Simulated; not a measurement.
# Luttinger parameters of GaAs from hole masses along [100] and [111], and the masses along [110]

## Problem

The valence band of zincblende GaAs has its top at Γ, where heavy and light holes meet. Models of quantum wells, lasers and hole transport need the masses in every direction, and they take them from three Luttinger parameters. Here these parameters are to be found from masses along two directions and tested on a third.

The masses below are computed, by density-functional theory with the r2SCAN functional and spin-orbit coupling. The starting structure came from the Crystallography Open Database. The split-off energy and the two gaps serve to judge the range of the model and the quality of its input.

| quantity | symbol | value | unit | origin |
| --- | --- | --- | --- | --- |
| heavy-hole mass along [100] | $m_{hh}^{100}$ | 0.320 | m₀ | computed [1] |
| light-hole mass along [100] | $m_{lh}^{100}$ | 0.0657 | m₀ | computed [1] |
| heavy-hole mass along [111] | $m_{hh}^{111}$ | 0.779 | m₀ | computed [1] |
| light-hole mass along [111] | $m_{lh}^{111}$ | 0.0587 | m₀ | computed [1] |
| split-off energy (context) | $\Delta$ | 0.327 | eV | computed [1] |
| fundamental gap, direct, from the Γ point to the Γ point (context) | $E_g$ | 0.911 | eV | computed [1] |
| measured gap of the crystal, as context (direct gap E0 at Gamma from PR) | $E_g^{exp}$ | 1.4180 | eV | measured [2] |

[1] Computed: unnamed code, DFT r2SCAN, spin-orbit coupling, plane waves, PAW.

[2] Measured: "Evidence of valence band perturbations in GaAsN/GaAs(001): A combined variable-angle spectroscopic ellipsometry and modulated photoreflectance investigation" (2008, arXiv:0805.2212); 300 K; modulated photoreflectance, low-field lineshape fit; semi-insulating GaAs(001) reference substrate.

1. Derive the hole energies near Γ from the most general cubic Hamiltonian quadratic in $k$ for the fourfold $j=3/2$ level.
2. Find $\gamma_1$, $\gamma_2$ and $\gamma_3$, and check whether the four masses are consistent with three parameters.
3. Predict both masses along [110].
4. Find the heavy-hole mass when the warping is averaged away, and estimate the in-plane mass of the heavy-hole subband in a thin [001] layer.

## Energies of the fourfold level

Hole energies are counted positive downward from the band top. With $\{AB\}=(AB+BA)/2$, the starting Hamiltonian is

$$H=\frac{\hbar^2}{2m_0}\Big[\big(\gamma_1+\tfrac52\gamma_2\big)k^2-2\gamma_2\sum_i k_i^2J_i^2-4\gamma_3\sum_{i<j}k_ik_j\{J_iJ_j\}\Big].$$

Two approximations enter here. The split-off band is left out, which requires hole energies small against $\Delta$. Terms linear and cubic in $k$, which a crystal without an inversion centre allows, are dropped.

In the basis $J_z=\tfrac32,\tfrac12,-\tfrac12,-\tfrac32$ the spin-3/2 matrices give $H=(\hbar^2/2m_0)(\gamma_1k^2+M)$ with

$$M=\begin{pmatrix}a&b&c&0\\ b^*&-a&0&c\\ c^*&0&-a&-b\\ 0&c^*&-b^*&a\end{pmatrix},$$

$$a=\gamma_2(k_x^2+k_y^2-2k_z^2),\qquad b=-2\sqrt3\,\gamma_3k_z(k_x-ik_y),$$

$$c=-\sqrt3\,\big[\gamma_2(k_x^2-k_y^2)-2i\gamma_3k_xk_y\big].$$

On squaring $M$, all off-diagonal elements cancel and every diagonal element equals $a^2+|b|^2+|c|^2$. Let $Q=k_x^2k_y^2+k_y^2k_z^2+k_z^2k_x^2$. The terms in $\gamma_2^2$ add up to

$$(k_x^2+k_y^2-2k_z^2)^2+3(k_x^2-k_y^2)^2=4(k^4-3Q),$$

and those in $\gamma_3^2$ to $12Q$. Hence

$$M^2=4\big[\gamma_2^2k^4+3(\gamma_3^2-\gamma_2^2)Q\big].$$

Since $M$ has zero trace, each sign of the root occurs twice:

$$E=\frac{\hbar^2}{2m_0}\Big[\gamma_1k^2\mp2\sqrt{\gamma_2^2k^4+3(\gamma_3^2-\gamma_2^2)Q}\Big].$$

The upper sign belongs to the heavy holes. For $\gamma_2=\gamma_3$ the direction drops out, as it must.

The ratio $Q/k^4$ is 0 along [100], 1/4 along [110] and 1/3 along [111]. Comparison with $E=\hbar^2k^2/2m$ gives

$$\frac{m_0}{m^{100}}=\gamma_1\mp2|\gamma_2|,\qquad \frac{m_0}{m^{111}}=\gamma_1\mp2|\gamma_3|,$$

$$\frac{m_0}{m^{110}}=\gamma_1\mp R,\qquad R=\sqrt{\gamma_2^2+3\gamma_3^2}.$$

The masses fix only the sizes of $\gamma_2$ and $\gamma_3$. Both are taken as positive, as is usual for this kind of valence band.

## Three parameters from four masses

Half the sum of the inverse masses along [100] gives $\gamma_1$, and a quarter of their difference gives $\gamma_2$:

$$\gamma_1=\frac12\left(\frac1{0.0657}+\frac1{0.320}\right)=9.173,$$

$$\gamma_2=\frac14\left(\frac1{0.0657}-\frac1{0.320}\right)=3.024.$$

The [111] masses give $\gamma_3$ and a second value of $\gamma_1$:

$$\gamma_3=\frac14\left(\frac1{0.0587}-\frac1{0.779}\right)=3.938,$$

$$\gamma_1'=\frac12\left(\frac1{0.0587}+\frac1{0.779}\right)=9.160.$$

The two values of $\gamma_1$ differ by 0.013, which the rounding of the masses can account for. The four masses are therefore consistent with three parameters. The value from [100] is used below.

## Masses along [110]

$$R=\sqrt{3.024^2+3\times3.938^2}=7.461$$

$$m_{hh}^{110}=\frac{m_0}{9.173-7.461}=0.584\,m_0$$

$$m_{lh}^{110}=\frac{m_0}{9.173+7.461}=0.0601\,m_0$$

The heavy mass comes from a difference much smaller than either of its terms, so small errors in the parameters are magnified in it.

## Warping averaged away

Averaging $H$ over joint rotations of $\mathbf k$ and $\mathbf J$ replaces $\gamma_2$ and $\gamma_3$ by the common value $(2\gamma_2+3\gamma_3)/5$. The weights count the two independent quadratic forms that carry $\gamma_2$ and the three that carry $\gamma_3$. The inverse masses become $\gamma_1(1\mp\mu)/m_0$, with

$$\mu=\frac{6\gamma_3+4\gamma_2}{5\gamma_1}=\frac{6\times3.938+4\times3.024}{5\times9.173}=0.779.$$

That these digits repeat those of the [111] heavy-hole mass is an accident. The neglected cubic part is measured by

$$\delta=\frac{\gamma_3-\gamma_2}{\gamma_1}=\frac{3.938-3.024}{9.173}=0.0996,$$

and the spherical heavy-hole mass is

$$\bar m_{hh}=\frac{m_0}{9.173\,(1-0.779)}=0.493\,m_0.$$

## In-plane motion in a thin [001] layer

For $J_z=\pm3/2$ the diagonal element of $H$ is proportional to $(\gamma_1+\gamma_2)(k_x^2+k_y^2)+(\gamma_1-2\gamma_2)k_z^2$. The in-plane mass is then

$$m_{hh}^{\parallel}=\frac{m_0}{9.173+3.024}=0.0820\,m_0.$$

The subband that is heavy across the layer is light within it. This is a diagonal estimate, and thinning the layer doesn't make it exact. The coupling $b$ grows as $k_zk_\parallel$ and the subband spacing as $k_z^2$, so their second-order effect on the in-plane mass is independent of thickness. Between hard walls this coupling pushes the lowest heavy-hole subband away from higher light-hole levels and makes its in-plane mass larger.

## Comparison with the computed bands

The reference is the curvature of the bands along [110] in the same density-functional calculation. It was not used to find the parameters.

| quantity | this estimate | held against | unit | estimate less reference |
| --- | --- | --- | --- | --- |
| heavy-hole mass along [110] | 0.584 | 0.587 (a) | m₀ | −0.0030 (−0.5 %) |
| light-hole mass along [110] | 0.0601 | 0.0602 (a) | m₀ | −1.0×10⁻⁴ (−0.2 %) |
| heavy-hole mass along [110], spherical approximation | 0.493 | 0.587 (a) | m₀ | −0.0940 (−16.0 %) |

(a) Full calculation, as in [1].

Both masses from the full formula agree with the reference within the rounding of the numbers. The spherical heavy-hole mass is 16.0 % too small, and the derivation shows why. Along [110] the squares of $\gamma_2$ and $\gamma_3$ enter the root with weights 1/4 and 3/4, so the larger parameter $\gamma_3$ counts for more than in the spherical mean. This raises the root by only about 4 %, but its subtraction from $\gamma_1$ magnifies the effect about fourfold.

## What the agreement says about GaAs

Close to Γ, the computed valence band is described by $\gamma_1=9.173$, $\gamma_2=3.024$ and $\gamma_3=3.938$. The terms linear and cubic in $k$ leave no visible trace in these masses, which are means over each pair of bands. The agreement tests the band model, not the functional.

The functional matters mainly for the light holes. The computed gap lies 0.507 eV below the measured one at 300 K. The $s$-like conduction state across this gap couples to the light holes but not to states with angular momentum $\pm3/2$ along $\mathbf k$. Its contribution to the bracket in $H$ must therefore have the form $A[\tfrac94k^2-(\mathbf k\cdot\mathbf J)^2]$, where $A$ varies inversely with the gap. This adds $A$ to $\gamma_1$ and $A/2$ to both $\gamma_2$ and $\gamma_3$.

It follows that too small a gap makes all three parameters too large and the light masses too small, probably by some tens of per cent. The heavy masses along [100] and [111] are untouched by this error, and the one along [110] nearly so; they carry a numerical uncertainty of a few per cent.

The same coupling explains the shape of the bands. It is isotropic and dominates the light-hole mass, which therefore varies little with direction. It cancels from the heavy-hole mass along the two fitted axes, leaving the more distant bands to set it. Their cubic anisotropy makes the heavy hole more than twice as heavy along [111] as along [100].

Measured cost of this study's runs, whether or not they are used above (GaAs, 2 atoms), all on 4 threads of Intel Xeon Platinum 8488C (Sapphire Rapids), shared host:

| run | level | k-mesh | cutoff | runs | wall time |
| --- | --- | --- | --- | --- | --- |
| relaxation of atoms and states at listed k-points | PBEsol | 8×8×8 | 420 eV | 2 | 6.3 to 6.5 s each |
| relaxation of atoms and states at listed k-points | LDA | 8×8×8 | 420 eV | 2 | 5.8 to 6.5 s each |
| relaxation of atoms and states at listed k-points | PBE | 8×8×8 | 420 eV | 2 | 7.1 to 7.2 s each |
| relaxation of atoms and states at listed k-points | r2SCAN | 6×6×6 | 500 eV | 2 | 8 to 8.6 s each |
| relaxation of atoms and states at listed k-points | PBEsol, spin-orbit | 8×8×8 | 420 eV | 2 | 25 s each |
| SCF | r2SCAN, spin-orbit | 12×12×12 | 500 eV | 1 | 17 s |
| SCF and states at listed k-points, from a saved state | r2SCAN, spin-orbit | 12×12×12 | 500 eV | 1 | 34 s |
